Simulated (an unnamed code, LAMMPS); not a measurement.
**How settings change the result for liquid 62P2O5-12Al2O3-27MgO (mol %) at 3000 K (141 atoms)**

Aim: see how far forces, energy and pressure of liquid 62P2O5-12Al2O3-27MgO (mol %) at 3000 K (141 atoms) move when the settings change, and what each change costs. A setting counts as converged where the r.m.s. difference of forces stays under 1 % of the r.m.s. force.

Main program and level: unnamed code; Kohn-Sham DFT, PBE, PAW (set soft_2), plane waves.

### Step 1. The structure

The cell holds 141 atoms: 32 P, 6 Al, 7 Mg and 96 O. Cell: a = 12.417 Å, b = 12.417 Å, c = 12.417 Å, α = 90.0°, β = 90.0°, γ = 90.0°. 141 atoms (32 P, 6 Al, 7 Mg, 96 O) placed at random at 2.48 g/cm³, melted at 4000 K for 10 ps at fixed volume with the Morse and Coulomb pair potential with partial charges (Pedone, Malavasi, Menziani, Cormack and Segre, J. Phys. Chem. B 110, 11780 (2006)). Snapshot at the end of a hold of 10 ps at 3000 K and fixed volume.

Limits known from the start: The network of bonds at the start is that of the classical potential that made the cell, and needn't be the one that DFT or experiment would give. Only the Γ point is sampled, in a cell whose shortest periodic width is 12 Å.

### Step 2. The classical run that made the cell

A classical potential makes the cell.

This step: classical MD, Morse and Coulomb pair potential with partial charges (Pedone, Malavasi, Menziani, Cormack and Segre, J. Phys. Chem. B 110, 11780 (2006)) (LAMMPS 22 Jul 2025 - Update 4).

Contents of in.lmp:

```
# melt-quench of P32Al6Mg7O96
units metal
atom_style charge
boundary p p p
region box block 0 12.4168 0 12.4168 0 12.4168
create_box 4 box
mass 1 30.9738   # P
mass 2 26.9815   # Al
mass 3 24.3050   # Mg
mass 4 15.9990   # O
create_atoms 1 random 32 436709 NULL overlap 1.5 maxtry 2000
create_atoms 2 random 6 436716 NULL overlap 1.5 maxtry 2000
create_atoms 3 random 7 436723 NULL overlap 1.5 maxtry 2000
create_atoms 4 random 96 436730 NULL overlap 1.5 maxtry 2000
pair_style hybrid/overlay pedone 5.5 coul/long 8.0
pair_coeff * * coul/long
pair_coeff 1 4 pedone 0.831326 2.585833 1.800790 1   # P-O
pair_coeff 2 4 pedone 0.361581 1.900442 2.164818 0.9   # Al-O
pair_coeff 3 4 pedone 0.038908 2.281000 2.586153 5   # Mg-O
pair_coeff 4 4 pedone 0.042395 1.379316 3.618701 22   # O-O
set type 1 charge 3
set type 2 charge 1.8
set type 3 charge 1.2
set type 4 charge -1.2
kspace_style pppm 1.0e-4
neigh_modify delay 0 every 1 check yes
thermo_style custom step time temp pe press density
thermo_modify norm yes
timestep 0.002
thermo 100
min_style cg
minimize 1e-4 1e-4 200 2000
reset_timestep 0
velocity all create 4000 436710 mom yes dist gaussian
# [... 14 lines left out ...]
compute msd all msd com yes
thermo 1250
fix md all nvt temp 3000 3000 0.2
run 5000 post no
print "== T3000: mean square displacement over the hold $(c_msd[4]:%.2f) A^2"
unfix md
uncompute msd
write_dump all custom T3000.dump id type xs ys zs modify sort id
```

Command:

```
$ lmp -in in.lmp -log none -nocite
```

Numbers of over 12 decimals in the logs are rounded to 6 here.

What it wrote:

```text
LAMMPS (22 Jul 2025 - Update 4)
Created orthogonal box = (0 0 0) to (12.4168 12.4168 12.4168)
Created 32 atoms
Created 6 atoms
Created 7 atoms
Created 96 atoms
PPPM initialization ...
  G vector (1/distance) = 0.39084174
  grid = 15 15 15
  estimated relative force accuracy = 4.9790479e-05
   Step          Time           Temp          PotEng         Press         Density
         0   0              0             -4.2085342      513155.55      2.4799777
        97   0.194          0             -20.187624     -23658.084      2.4799777
Minimization stats:
  Stopping criterion = energy tolerance
  Energy initial, next-to-last, final =
     -4.20853415957209  -20.1857139247077  -20.1876236405725
  Force two-norm initial, final = 456.73903 4.5916392
  Iterations, force evaluations = 97 139
   Step          Time           Temp          PotEng         Press         Density
         0   0              4000          -20.187624      16729.019      2.4799777
       500   1              1976.2548     -20.076043      8982.4876      2.4799777
      1000   2              1824.1278     -20.129205      16362.543      2.4799777
   Step          Time           Temp          PotEng         Press         Density
      1000   2              1824.1278     -20.129205      16362.543      2.4799777
      1666   3.332          4085.7882     -19.698441     -34140.741      2.4799777
      2499   4.998          3942.0418     -19.805077      56911.774      2.4799777
      3332   6.664          3983.9483     -19.872784      17045.111      2.4799777
      4165   8.33           3965.6891     -19.854392      83775.12       2.4799777
      4998   9.996          3708.8908     -19.741703      56073.286      2.4799777
      5831   11.662         3859.2979     -19.881897      54458.671      2.4799777
[... 1 line left out ...]
   Step          Time           Temp          PotEng         Press         Density
[... 5 lines left out ...]
   Step          Time           Temp          PotEng         Press         Density
[... 2 lines left out ...]
     12500   25             3246.2496     -19.93626       13275.878      2.4799777
     13750   27.5           2654.9355     -20.016743      2004.4548      2.4799777
     15000   30             2575.2312     -19.999261      30153.461      2.4799777
     16000   32             3109.6454     -19.98521       23171.008      2.4799777
== T3000: mean square displacement over the hold 6.95 A^2
```

### Step 3. Plane-wave single point

The first run fixes the reference, at a cutoff of 420 eV.

Contents of input.yaml:

```yaml
crystal:
  lattice:
    - [12.4168, 0.0, 0.0]
    - [0.0, 12.4168, 0.0]
    - [0.0, 0.0, 12.4168]
  atoms:
    - { symbol: P, position: [0.63584, 0.71175, 0.10488] }
    - { symbol: P, position: [0.99356, 0.38074, 0.68562] }
    - { symbol: P, position: [0.17904, 0.8772, 0.86152] }
    - { symbol: P, position: [0.62587, 0.5858, 0.33022] }
    - { symbol: P, position: [0.40592, 0.26781, 0.9793] }
    - { symbol: P, position: [0.70005, 0.35676, 0.21401] }
    - { symbol: P, position: [0.32417, 0.46725, 0.87709] }
    - { symbol: P, position: [0.67911, 0.11021, 0.2551] }
    - { symbol: P, position: [0.2925, 0.33876, 0.43666] }
    - { symbol: P, position: [0.87651, 0.08965, 0.92861] }
    - { symbol: P, position: [0.33312, 0.8936, 0.18828] }
    - { symbol: P, position: [0.61154, 0.00207, 0.47025] }
    - { symbol: P, position: [0.97215, 0.62331, 0.30484] }
    - { symbol: P, position: [0.1273, 0.12574, 0.89319] }
    - { symbol: P, position: [0.35069, 0.59183, 0.66314] }
    - { symbol: P, position: [0.62334, 0.35318, 0.6402] }
    - { symbol: P, position: [0.11089, 0.24169, 0.31242] }
    - { symbol: P, position: [0.12322, 0.99785, 0.27328] }
    - { symbol: P, position: [0.30266, 0.07992, 0.55344] }
    - { symbol: P, position: [0.04245, 0.80582, 0.45397] }
    - { symbol: P, position: [0.19266, 0.59324, 0.19725] }
    - { symbol: P, position: [0.20735, 0.23806, 0.68665] }
    - { symbol: P, position: [0.8869, 0.97881, 0.16255] }
    - { symbol: P, position: [0.01045, 0.80052, 0.0278] }
    - { symbol: P, position: [0.54647, 0.7534, 0.70068] }
    - { symbol: P, position: [0.7296, 0.49533, 0.01373] }
    - { symbol: P, position: [0.83983, 0.70223, 0.70498] }
    - { symbol: P, position: [0.52231, 0.98126, 0.7716] }
    - { symbol: P, position: [0.44345, 0.83069, 0.40256] }
    - { symbol: P, position: [0.95868, 0.56347, 0.93386] }
    - { symbol: P, position: [0.89361, 0.3981, 0.37459] }
    - { symbol: P, position: [0.82129, 0.25069, 0.53955] }
    [... 103 atom lines left out ...]
    - { symbol: O, position: [0.28158, 0.31168, 0.56459] }
    - { symbol: O, position: [0.98029, 0.68024, 0.99836] }
    - { symbol: O, position: [0.60037, 0.7038, 0.79384] }
    - { symbol: O, position: [0.88756, 0.07066, 0.07193] }
    - { symbol: O, position: [0.61233, 0.06931, 0.57741] }
    - { symbol: O, position: [0.53318, 0.87756, 0.70267] }
kpoints:
  mp_grid: { grid: [1, 1, 1] }
hamiltonian:
  xc: pbe
scf:
  occupations: { method: fermi_dirac, width: 0.05 }
output:
  forces: true
  stress: true
  populations: true
  dos:
    method: { smearing: { sigma: 0.15 } }
    de: 0.1
    projected: { site_lists: { Al: [Al], Mg: [Mg], O: [O], P: [P] } }
  eigenvalues: true
  write_density: true
  write_potential: true
  volumetric_format: npy
  elf: true
```

Command:

```
$ dft run input.yaml --threads 4 --pin off --max-ram 8192MiB --backend cpu --events-out ev --progress --plain --runs-dir out
```

What it wrote:

```text
Engine: dft, aarch64-unknown-linux-gnu
Pseudopotentials: kind: paw
Pseudopotential: P, paw, valence charge 5, recommended cutoff 420 eV (normal), P.paw
Pseudopotential: Al, paw, valence charge 3, recommended cutoff 420 eV (normal), Al.paw
Pseudopotential: Mg, paw, valence charge 10, recommended cutoff 420 eV (normal), Mg.paw
Pseudopotential: O, paw, valence charge 6, recommended cutoff 420 eV (normal), O.paw
Functional definition: PBE
  parameter kappa = 0.804
  parameter beta = 0.066725
  exchange = pbe_x(kappa = kappa, mu = beta*pi^2/3)
  correlation = pbe_c(beta = beta)
Crystal: 141 atoms, lattice volume = 1914.384 Å³
Basis set: ecut = 420 eV, 37529 PW (Γ), exchange–correlation on 180×180×180 points (8 copies of the dense FFT grid, shifted against one another)
Bands: 553, of which v1, the nominal top of the filled ones, is band 412 counted from 1 (411 counted from 0)
Symmetry: 1 space group operations
Space group: P1 (ITA 1), of the structure as read, at distance tolerance 1.2e-4 Å
k-points: 1
Non-local potential: P, projectors of the file, l = 0: 2, l = 1: 2, l = 2: 2
Non-local potential: Al, projectors of the file, l = 0: 2, l = 1: 2, l = 2: 1
Non-local potential: Mg, projectors of the file, l = 0: 3, l = 1: 2, l = 2: 1
Non-local potential: O, projectors of the file, l = 0: 2, l = 1: 2, l = 2: 1
PAW form: soft (Blöchl's): semilocal exchange-correlation on the pseudo side does not see the compensation charge
PAW one-centre angular grid: P, 110 points (default); XC on 64 Gauss nodes
PAW one-centre angular grid: Al, 110 points (default); XC on 64 Gauss nodes
PAW one-centre angular grid: Mg, 110 points (default); XC on 64 Gauss nodes
PAW one-centre angular grid: O, 110 points (default); XC on 64 Gauss nodes
Initial density: superposition of atomic densities (neutral atoms: chi_scale 0, normalization atom), corrected by the library's trained network
Initial wavefunctions: pseudopotential atomic-orbital guess
Functional: x = pbe(κ = 0.804, μ = 0.219515), c = pbe(β = 0.066725)
SCF iter   1: F=—  HF=-95354.379099 eV  |F-HF|=—  |Δ(HF+E_count)|=         —  Δρ=8.19e-3  dr2=2.26e0  ethr=1.77e-3  ⟨swp⟩=6.0  Hψ=2640  notcnv=0  defer=127
preconditioner: auto → Resta (q_TF=auto, 2.371 Å⁻¹)  ε∞=3.3  [insulator: Δε(μ)=0.900 eV  Ē_g=15.507 eV  σ=0.050 eV  W_gap=1.00  n_scr=436 (ndim 8)  ℏωp=23.5 eV  f_vac=0.179  D(μ)=0.01/eV (n_scr^D=0)  ε∞_Penn≈3.3]
SCF iter   2: F=—  HF=-95354.018467 eV  |F-HF|=—  |Δ(HF+E_count)|=   3.61e-1  Δρ=1.35e-2  dr2=5.10e0  ethr=2.74e-4  ⟨swp⟩=3.0  Hψ=951  notcnv=0  defer=128  recentre
preconditioner: auto → LDOS  [metal: Δε(μ)=0.055 eV  Ē_g=15.476 eV  σ=0.050 eV  W_gap=0.27  n_scr=436 (ndim 8)  ℏωp=23.5 eV  f_vac=0.179  D(μ)=18.56/eV (n_scr^D=80)  β→1.0]
SCF iter   3: F=—  HF=-95354.050135 eV  |F-HF|=—  |Δ(HF+E_count)|=   3.17e-2  Δρ=5.64e-3  dr2=1.13e0  ethr=2.74e-4  ⟨swp⟩=2.0  Hψ=941  notcnv=0  defer=128
SCF iter   4: F=—  HF=-95353.904449 eV  |F-HF|=—  |Δ(HF+E_count)|=   1.46e-1  Δρ=5.51e-3  dr2=8.64e-1  ethr=1.38e-4  ⟨swp⟩=3.0  Hψ=955  notcnv=0  defer=128
SCF iter   5: F=—  HF=-95353.833241 eV  |F-HF|=—  |Δ(HF+E_count)|=   7.12e-2  Δρ=2.33e-3  dr2=2.04e-1  ethr=1.05e-4  ⟨swp⟩=3.0  Hψ=734  notcnv=0  defer=128
SCF iter   6: F=—  HF=-95353.821869 eV  |F-HF|=—  |Δ(HF+E_count)|=   1.14e-2  Δρ=1.00e-3  dr2=2.99e-2  ethr=2.48e-5  ⟨swp⟩=2.0  Hψ=498  notcnv=0  defer=128
SCF iter   7: F=—  HF=-95353.819953 eV  |F-HF|=—  |Δ(HF+E_count)|=   1.92e-3  Δρ=9.36e-4  dr2=2.73e-2  ethr=3.63e-6  ⟨swp⟩=3.0  Hψ=826  notcnv=0  defer=128
SCF iter   8: F=—  HF=-95353.818697 eV  |F-HF|=—  |Δ(HF+E_count)|=   1.26e-3  Δρ=4.11e-4  dr2=5.58e-3  ethr=3.32e-6  ⟨swp⟩=2.0  Hψ=458  notcnv=0  defer=128
SCF iter   9: F=—  HF=-95353.818434 eV  |F-HF|=—  |Δ(HF+E_count)|=   2.63e-4  Δρ=1.18e-4  dr2=3.39e-4  ethr=6.77e-7  ⟨swp⟩=3.0  Hψ=494  notcnv=0  defer=128
SCF iter  10: F=—  HF=-95353.818426 eV  |F-HF|=—  |Δ(HF+E_count)|=   8.15e-6  Δρ=6.29e-5  dr2=1.10e-4  ethr=4.11e-8  ⟨swp⟩=3.0  Hψ=766  notcnv=0  defer=128
SCF iter  11: F=—  HF=-95353.818419 eV  |F-HF|=—  |Δ(HF+E_count)|=   7.69e-6  Δρ=4.48e-5  dr2=6.28e-5  ethr=1.34e-8  ⟨swp⟩=2.0  Hψ=726  notcnv=0  defer=128
SCF iter  12: F=—  HF=-95353.823036 eV  |F-HF|=—  |Δ(HF+E_count)|=   4.62e-3  Δρ=3.00e-5  dr2=2.77e-5  ethr=7.62e-9  ⟨swp⟩=3.0  Hψ=851  notcnv=0  defer=128
SCF iter  13: F=—  HF=-95353.823034 eV  |F-HF|=—  |Δ(HF+E_count)|=   1.98e-6  Δρ=1.25e-5  dr2=4.84e-6  ethr=3.36e-9  ⟨swp⟩=3.0  Hψ=729  notcnv=0  defer=128
SCF iter  14: F=—  HF=-95353.823033 eV  |F-HF|=—  |Δ(HF+E_count)|=   3.37e-7  Δρ=7.76e-6  dr2=1.92e-6  ethr=5.87e-10  ⟨swp⟩=3.0  Hψ=752  notcnv=0  defer=128
SCF iter  15: F=—  HF=-95353.823033 eV  |F-HF|=—  |Δ(HF+E_count)|=   1.10e-7  Δρ=5.24e-6  dr2=8.57e-7  ethr=2.33e-10  ⟨swp⟩=3.0  Hψ=728  notcnv=0  defer=128
SCF iter  16: F=—  HF=-95353.823033 eV  |F-HF|=—  |Δ(HF+E_count)|=   1.26e-7  Δρ=3.27e-6  dr2=2.99e-7  ethr=1.04e-10  ⟨swp⟩=3.0  Hψ=739  notcnv=0  defer=128
SCF iter  17: F=-95353.823033 eV  HF=-95353.823033 eV  |F-HF|=3.03e-8  |Δ(HF+E_count)|=   4.11e-8  Δρ=1.78e-6  dr2=6.75e-8  ethr=1.21e-11  ⟨swp⟩=24.0  Hψ=6347  notcnv=0
SCF 1 converged in 17 iterations: F = -95353.823033 eV  dr2 = 6.75e-8
  greatest PAW one-centre occupation: 1.000 electrons in one spin orbital (limit 2), on the Mg atom at site 39 (counted from 0), in its partial waves of l = 0
SCF converged after 17 iterations
Free energy (F): -95353.823033 eV
Harris-Foulkes:  -95353.823033 eV  (|F-HF|=3.03e-8)
Internal energy: -95353.737660 eV  (E = F + TS)
E sigma→0 (E₀):  -95353.780347 eV
Entropy (-TS):   -0.085373 eV (-0.605 meV/atom)
Fermi energy:    4.795248 eV
--- Per-component energies (eV) ---
  E_band       = -6415.695544
  E_kinetic    = 20235.063276
  E_local      = -66514.793045  (includes V_loc(G=0)·N_el)
  E_nonlocal   = 6318.954135
  E_hartree    = 24500.487006
  E_xc         = -9546.202815
  E_vxc        = -11488.899826  (∫ρ·V_xc dr)
  E_paw        = -38305.190540  (= ΣΔE_a)
  E_vpaw       = -3967.238917  (= ΣTr[D̂ρ^β])
  E_aug_tail   = 0.242068  (compensation charges beyond the density's cutoff)
  E_ewald      = -32042.297745
  E_smearing   = -0.085373  (= −TS)
  E_closure    = -0.000000  (closes the sum)
  Σ components = -95353.823033   (vs F -95353.823033, Δ=0.00e0)
--- Forces (eV/Å), atoms counted from 1 ---
  atom   1  P     -7.62072296    -0.07719326    -4.28535147
  atom   2  P     -3.54560952     6.04014385    -6.87965290
  atom   3  P      0.78028676    -1.32315266     4.42735893
  atom   4  P     -3.75684217     2.02415095    -0.00891782
  atom   5  P      3.82271388     0.84950530     2.66817151
  atom   6  P      1.28697939     2.73353478    -0.37801460
  atom   7  P     -0.56312226    -3.38731146    -3.93624046
  atom   8  P      5.09395853    -1.97798704     2.52146024
  atom   9  P      6.93193052     2.96675143    -0.55731257
  atom  10  P     -3.66325709    -4.55296715     2.38799027
  atom  11  P      4.32385204     4.06528674    -3.51497475
  atom  12  P     -0.13347590     4.80188623     5.80258255
  atom  13  P      1.17029987    -0.04101505    -7.72669427
  atom  14  P     -3.06856231     0.74076662     0.80560380
[...]
atom 140  O     -1.97919596    -0.82932587    -1.64132943
  atom 141  O      1.72610192     0.66247207    -4.23738218
  max |Σ_I F_I| component: 7.46e-5 eV/Å
--- Stress (GPa, compression-positive) ---
        4.446414      -1.852956       3.381145
       -1.852957       0.346481       0.025444
        3.381143       0.025443       5.463217
  P = ⅓ Tr σ = 3.4187 GPa (34.187 kbar)
--- Band table (eV) ---
  k-point 0: bands = ["-73.0940", "-72.6242", "-72.0171", "-71.5516", [... 537 levels ...], "13.0940", "13.1346", "13.1622", "13.2017", "13.2407", "13.2471", "13.2872", "13.3228", "13.3636", "13.3845", "13.4452", "13.4804"]
--- Löwdin populations: 141 sites ---
  site symbol       q [e]
     0      P      2.7982
     1      P      2.8409
     2      P      2.7644
[...]
140      O      6.7243
  spilling = 0.016198 (of n_electrons = 824.000000)
```

Wall time 5.7 min (4 threads of Arm Neoverse N1, shared host); peak memory 3 GiB.

The run gave:

* free energy: -95353.8230 eV
* free energy per atom: -676.2682 eV/atom
* SCF cycles: 17
* pressure: 3.419 GPa
* r.m.s. force component: 2.671 eV/Å
* longest force: 10.28 eV/Å
* Fermi energy: 4.795 eV
* levels partly filled by over 2 per cent: 3
* spilling of the projection: 0.0162

The r.m.s. force component of 2.7 eV/Å and the pressure of 3.4 GPa set the scale for the differences below.

(Part 1 of 3 ends here.)

[Logs are printed without paths, hosts, clocks, repeated set-up lines and the standing remarks that a program may print on its own settings, such as how far it seeks lower states.]

[Hosts, paths, dates, database ids (printed as entryN), source tags and the programs' standing remarks are cut or masked in the printed files.]
